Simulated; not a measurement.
# Charge state 0 of Se_O in ZnO (P6_3mc), part 2 of 2

One charge state (0) of a substitutional impurity in ZnO (P6_3mc), run in a cell of 72 host atoms with 1 O taken out and 1 Se put in.

Plane-wave PAW DFT, r2SCAN; relaxation and single points of a defect supercell.

So far: Set-up; Relaxing the atoms, r2SCAN.

## (3) Single point

Level of this step: plane-wave PAW DFT, r2SCAN; single point of a neutral defect supercell on the structure relaxed with r2SCAN; PAW set soft_1.

Defect states can disperse in a cell of this size, so the energy is taken again at a 2×2×2 shifted mesh, on the relaxed structure. This run also reports how far each state near the gap is spread.

The sampling is now a 2×2×2 shifted mesh.

q0.point/input.yaml reads:

```yaml
crystal:
  checkpoint: "../q0.relax.run"
  host: checkpoint
basis:
  ecutwfc: 500
  xc_grid: 2
hamiltonian:
  xc: r2scan
  pseudopotentials: { kind: paw, paw: { folder: soft_1 } }
kpoints:
  mp_grid: { grid: [2, 2, 2], shift: [0.5, 0.5, 0.5] }
scf:
  occupations: { method: fermi_dirac, width: 0.01 }
  max_iter: 60
output:
  forces: true
  eigenvalues: true
  charged_corrections:
    epsilon: [5.3, 5.3, 5.34]
    static_epsilon: [10.07, 10.07, 10.93]
    defect_position: [0.555556, 0.444444, 0.439946]
  eigenstates: { localisation: true }
  populations: true
  band_densities: [{ bands: [v1, v1] }, { bands: [c1, c1] }]
  write_density: true
  write_potential: true
  volumetric_format: npy
  elf: true
checkpoint:
  read: "../q0.relax.run"
  write: "../q0.point.run"
  compress: false
  write_wavefunctions: false
  write_every: 100000
```

Launch:

```bash
> dft run input.yaml --threads 4 --pin off --max-ram 15073MiB --backend cpu --events-out ev --progress --plain --runs-dir out
```

Numbers of over 12 decimals in the logs are rounded to 6 here.

Log:

```text
[...]
crystal.checkpoint: the structure is that of <dir>, a `relax` run, at its step 6: its result, under r2scan at a charge of 0 e; 72 atoms read, 0 with a starting moment; crystal.structure_sha256 for this input is
[...]
Crystal: 72 atoms, lattice volume = 850.248 Å³
Basis set: ecut = 500 eV, 21561 PW (Γ), exchange–correlation on 144×144×160 points (8 copies of the dense FFT grid, shifted against one another)
Bands: 401, of which v1, the nominal top of the filled ones, is band 329 counted from 1 (328 counted from 0)
Symmetry: 1 space group operations
[...]
k-points: 4 of 8 (time reversal used)
[...]
Stability of the state it starts from, as read at its close in the unpolarized treatment: not read negative (Ritz values of 1 − χ₀K, real part plus size of imaginary part, from 1.0 to 1.1, by its mixing steps under no symmetry)
[...]
SCF iter   8: F=-145126.686010 eV  HF=-145126.686010 eV  |F-HF|=2.88e-9  |Δ(HF+E_count)|=   6.55e-9  Δρ=6.95e-7  dr2=6.41e-9  dr2_τ=9.73e-11  ethr=1.52e-11  ⟨swp⟩=8.0  Hψ=9363  notcnv=0
SCF 1 converged in 8 iterations: F = -145126.686010 eV  dr2 = 6.41e-9
[...]
SCF converged after 8 iterations
Free energy (F): -145126.686010 eV
[...]
Internal energy: -145126.686010 eV  (E = F + TS)
E sigma→0 (E₀):  -145126.686010 eV
Fermi energy:    8.299435 eV
[...]
--- Forces (eV/Å), atoms counted from 1 ---
  atom   1  Zn    -0.00529332     0.00656536     0.00703918
  atom   2  Zn     0.00645053    -0.00731140     0.00368859
  atom   3  O     -0.00778475    -0.00535958    -0.00777014
  [... 7 atoms left out ...]
  atom  11  O      0.00562880     0.00609943    -0.00548484
  [... 15 atoms left out ...]
  atom  27  O     -0.00020513    -0.00158194    -0.00701301
  [... 2 atoms left out ...]
  atom  30  Zn     0.00299028    -0.00577263     0.00337819
  [... 2 atoms left out ...]
  atom  33  Zn    -0.00377207     0.00285116     0.00422207
  [... 1 atom left out ...]
  atom  35  Se     0.00331536    -0.00345772    -0.01023045
  [... 1 atom left out ...]
  atom  37  Zn    -0.00040819     0.00249794     0.00619279
  atom  38  Zn     0.00355095    -0.00371351     0.00805116
  [... 20 atoms left out ...]
  atom  59  O     -0.00288949     0.00364624    -0.00846269
  [... 2 atoms left out ...]
  atom  62  Zn     0.00346666    -0.00463297     0.00722639
  [... 10 atoms left out ...]
  max |Σ_I F_I| component: 3.07e-3 eV/Å
--- Band table (eV) ---
[...]
[... further k-points left out ...]
--- Löwdin populations: 72 sites ---
  site symbol       q [e]
     0     Zn     10.5150
     1     Zn     10.5159
     2      O      7.3170
  [... 7 atoms left out ...]
    10      O      7.3168
  [... 15 atoms left out ...]
    26      O      7.3168
  [... 2 atoms left out ...]
    29     Zn     10.5579
  [... 2 atoms left out ...]
    32     Zn     10.5524
  [... 1 atom left out ...]
    34     Se     17.1578
  [... 1 atom left out ...]
    36     Zn     10.5195
    37     Zn     10.5580
  [... 20 atoms left out ...]
    58      O      7.3168
  [... 2 atoms left out ...]
    61     Zn     10.5579
  [... 10 atoms left out ...]
  spilling = 0.009107 (of n_electrons = 658.000000)
--- Band densities, each state counted as filled ---
  window                                       electrons  max residual (eV)  cut levels
  bands: [v1, v1]                               2.000000             1.2e-9           0
  bands: [c1, c1]                               2.000000             6.4e-5           0
```

Wall time 3.5 min (4 threads of Arm Neoverse V1, shared host); peak memory 7.6 GiB.

Under r2SCAN at a 2×2×2 shifted mesh the largest force component on this structure is 0.02 eV/Å.

From eigenstates.tsv, first k-point; energies on the run's zero. The participation number counts the atoms that a state is spread over, of 72; bands count from 0.

```csv
spin,band,energy (eV),occupation,participation,largest share on,share
both,323,6.728,2.00,52.7,O63,0.04
both,324,6.828,2.00,55.4,O20,0.03
both,325,6.885,2.00,53.6,O52,0.03
both,326,6.998,2.00,12.9,Se35,0.24
both,327,7.110,2.00,12.1,Se35,0.24
both,328,7.218,2.00,11.4,Se35,0.24
both,329,9.861,0.00,70.8,O24,0.02
both,330,10.695,0.00,59.6,O48,0.03
both,331,10.782,0.00,58.0,O39,0.03
both,332,11.030,0.00,68.4,O23,0.02
both,333,11.598,0.00,58.2,O52,0.03
```

Under r2SCAN at the first k-point of a 2×2×2 shifted mesh, the highest filled state is spread over 11 of 72 atoms, and the lowest empty one, 2.64 eV above it, is spread over 71 of 72 atoms.

Valence electrons by atom (Löwdin), nearest atoms first, with the excess over far atoms of the same element, which can also hold differences between inequivalent host sites (the log counts sites from 0):

```
atom  distance from the centre (Å)  electrons  excess
Se35                          0.06     17.158       -
Zn30                          2.28     10.558   0.041
Zn62                          2.30     10.558   0.041
Zn38                          2.30     10.558   0.041
Zn33                          2.40     10.552   0.036
Zn37                          3.17     10.519   0.003
  O3                          3.29      7.317  -0.002
 O27                          3.29      7.317  -0.002
```

Smooth density of the highest filled band in the ac plane at fractional y = 0.444, through the centre, with atoms of Zn and O and Se within 0.45 Å of it.

Ten even steps from '0' (-0.04 Å⁻³) to '9' (0.13 Å⁻³), each cell a mean:
```
222222222222222222222222222
222222222222222222222222222
222222222222222222222222222
222222222222222222222222222
222222222222222222222222222
222223322222223322222222322
222222222222222322222222222
222222222222222222222222222
222222222222222222222222222
222222222222222222222222222
222222222222222222222222222
222222222223343234322222222
222346653223564256432247553
222369973223673057532249894
222233332223454355432233233
222222222222332233322222222
222222222222222222222222222
222223322222222222222223322
222222322222224632222222322
222222222222223422222222222
222222222222222222222222222
222222222222222222222222222
222222222222222222222222222
222222222222222222222222222
```
Columns run along a (9.7 Å), rows up along c (10.4 Å). Atoms in or near the plane, at fractional coordinates: Zn at (0.23, 0.25), O at (0.22, 0.44), Zn at (0.22, 0.75), O at (0.22, 0.94), Zn at (0.56, 0.21), Se at (0.56, 0.43), Zn at (0.56, 0.74), O at (0.56, 0.94), Zn at (0.89, 0.25), O at (0.90, 0.44), Zn at (0.89, 0.75), O at (0.89, 0.94).

Smooth density of the lowest empty band in the ac plane at fractional y = 0.444, through the centre, with atoms of Zn and O and Se within 0.45 Å of it.

Ten even steps from '0' (-0.56 × 1e-2 Å⁻³) to '9' (3.52 × 1e-2 Å⁻³), each cell a mean:
```
111125631121124631121114641
111127841111127941111126951
111112321111113321111112321
111111111111111111111111111
222221111111221112111111112
111212211111212211111112311
111111111111112211111111211
111112221111111111111112221
111112221111111111111112221
111111221111111111111112111
122111111111111111111111111
111111211111112221111111211
111126621111122122111114741
111137731111121022111114852
111112211111122221111112221
111111111111111211111111111
111121111111111111111111111
111112211111111111111112211
111111211111112311111111211
111111111111112211111111111
111111111111122221111111111
111111111111122221111111111
222111111122111111221111111
122111111122111111122111111
```
Columns run along a (9.7 Å), rows up along c (10.4 Å). Atoms in or near the plane, at fractional coordinates: Zn at (0.23, 0.25), O at (0.22, 0.44), Zn at (0.22, 0.75), O at (0.22, 0.94), Zn at (0.56, 0.21), Se at (0.56, 0.43), Zn at (0.56, 0.74), O at (0.56, 0.94), Zn at (0.89, 0.25), O at (0.90, 0.44), Zn at (0.89, 0.75), O at (0.89, 0.94).

Electrostatic potential energy in the ac plane at fractional y = 0.444, through the centre, with atoms of Zn and O and Se within 0.45 Å of it. With pseudopotentials it is smooth inside the atoms' cores, unlike the true potential.

Ten even steps from '0' (-52 eV) to '9' (12 eV), each cell a mean:
```
988973359988974359988984348
999963259999973248999973248
999996689999996579999996579
999998789999998899999998789
999962248999974358999963237
999830016999840016999840005
999841037999840016999951026
999986579999975468999986568
999999999999999999999999999
999999999999999999999999999
999999999999999999999999999
988998899999987778999998889
989973369999878977999984348
999962259999879987999973248
999986589999877877999997579
999998889999987789999998889
999973247999998789999963248
999840015999963248999830016
999851026999830016999840026
999986568999841026999986579
999999999999986579999999999
999999999999999999999999999
999999999999999999999999999
988998899988999899988998899
```
Columns run along a (9.7 Å; values clipped at the 3rd and 97th percentile), rows up along c (10.4 Å). Atoms in or near the plane, at fractional coordinates: Zn at (0.23, 0.25), O at (0.22, 0.44), Zn at (0.22, 0.75), O at (0.22, 0.94), Zn at (0.56, 0.21), Se at (0.56, 0.43), Zn at (0.56, 0.74), O at (0.56, 0.94), Zn at (0.89, 0.25), O at (0.90, 0.44), Zn at (0.89, 0.75), O at (0.89, 0.94).

From the caveats of place-levels on the r2SCAN run of this state at a 2×2×2 shifted mesh, each cut to its opening words:

- charge 0: its displacements don't fall off away from the defect: farther atoms stand 0.034 Å off the host's places

## (4) What came out

- charge: 0
- total moment: none, the run has no spin polarisation
- energy gained in the first finished relaxation of this state as set up: 5.15 eV, from the randomly displaced start
- largest displacement from the ideal sites: 0.43 Å
- neighbours of Se35: Zn 2.31, Zn 2.31, Zn 2.31, Zn 2.34, Zn 3.23, O 3.29, O 3.29, O 3.30, O 3.30, O 3.30, O 3.30, O 3.30, O 3.30, O 3.31 Å
- move of Se35 off its site: 0.06 Å
- highest filled state at the first k-point: spread over 11 of 72 atoms
- lowest empty state at the first k-point: 2.64 eV above it, spread over 71 of 72 atoms

At charge 0 the cell relaxes by 5.15 eV from its start (a figure that depends in part on that start) in its first finished relaxation; after the last one (r2SCAN) atoms stand up to 0.43 Å from the ideal sites; at the first k-point the highest filled state is spread over 11 of 72 atoms and the lowest empty one lies 2.64 eV above it. place-levels (r2SCAN) holds charge 0 at 0 μB, and puts (+1/0) at 0.00 eV (with band filling) and (0/−1) at 1.26 eV (with band filling) above the valence top, with a gap of 1.23 eV. The energy fell by 5.155 eV from the randomly displaced start; against the sites as typed, Zn33 ends farthest off, by 0.43 Å, once the mean shift is taken out. Limits: r2SCAN makes the gap too small and tends to spread out bound carriers.

[Logs are printed without paths, hosts, clocks, repeated set-up lines and the standing remarks that a program may print on its own settings, such as how far it seeks lower states.]

[Hosts, paths, dates, database ids (printed as entryN), source tags and the programs' standing remarks are cut or masked in the printed files.]

[A defect's name tells the site on which it was built; relaxed atoms can leave that site.]

[For some hosts the program warned that the k-mesh of the response run may be too coarse for force constants and the static dielectric constant; such warnings are not shown here.]
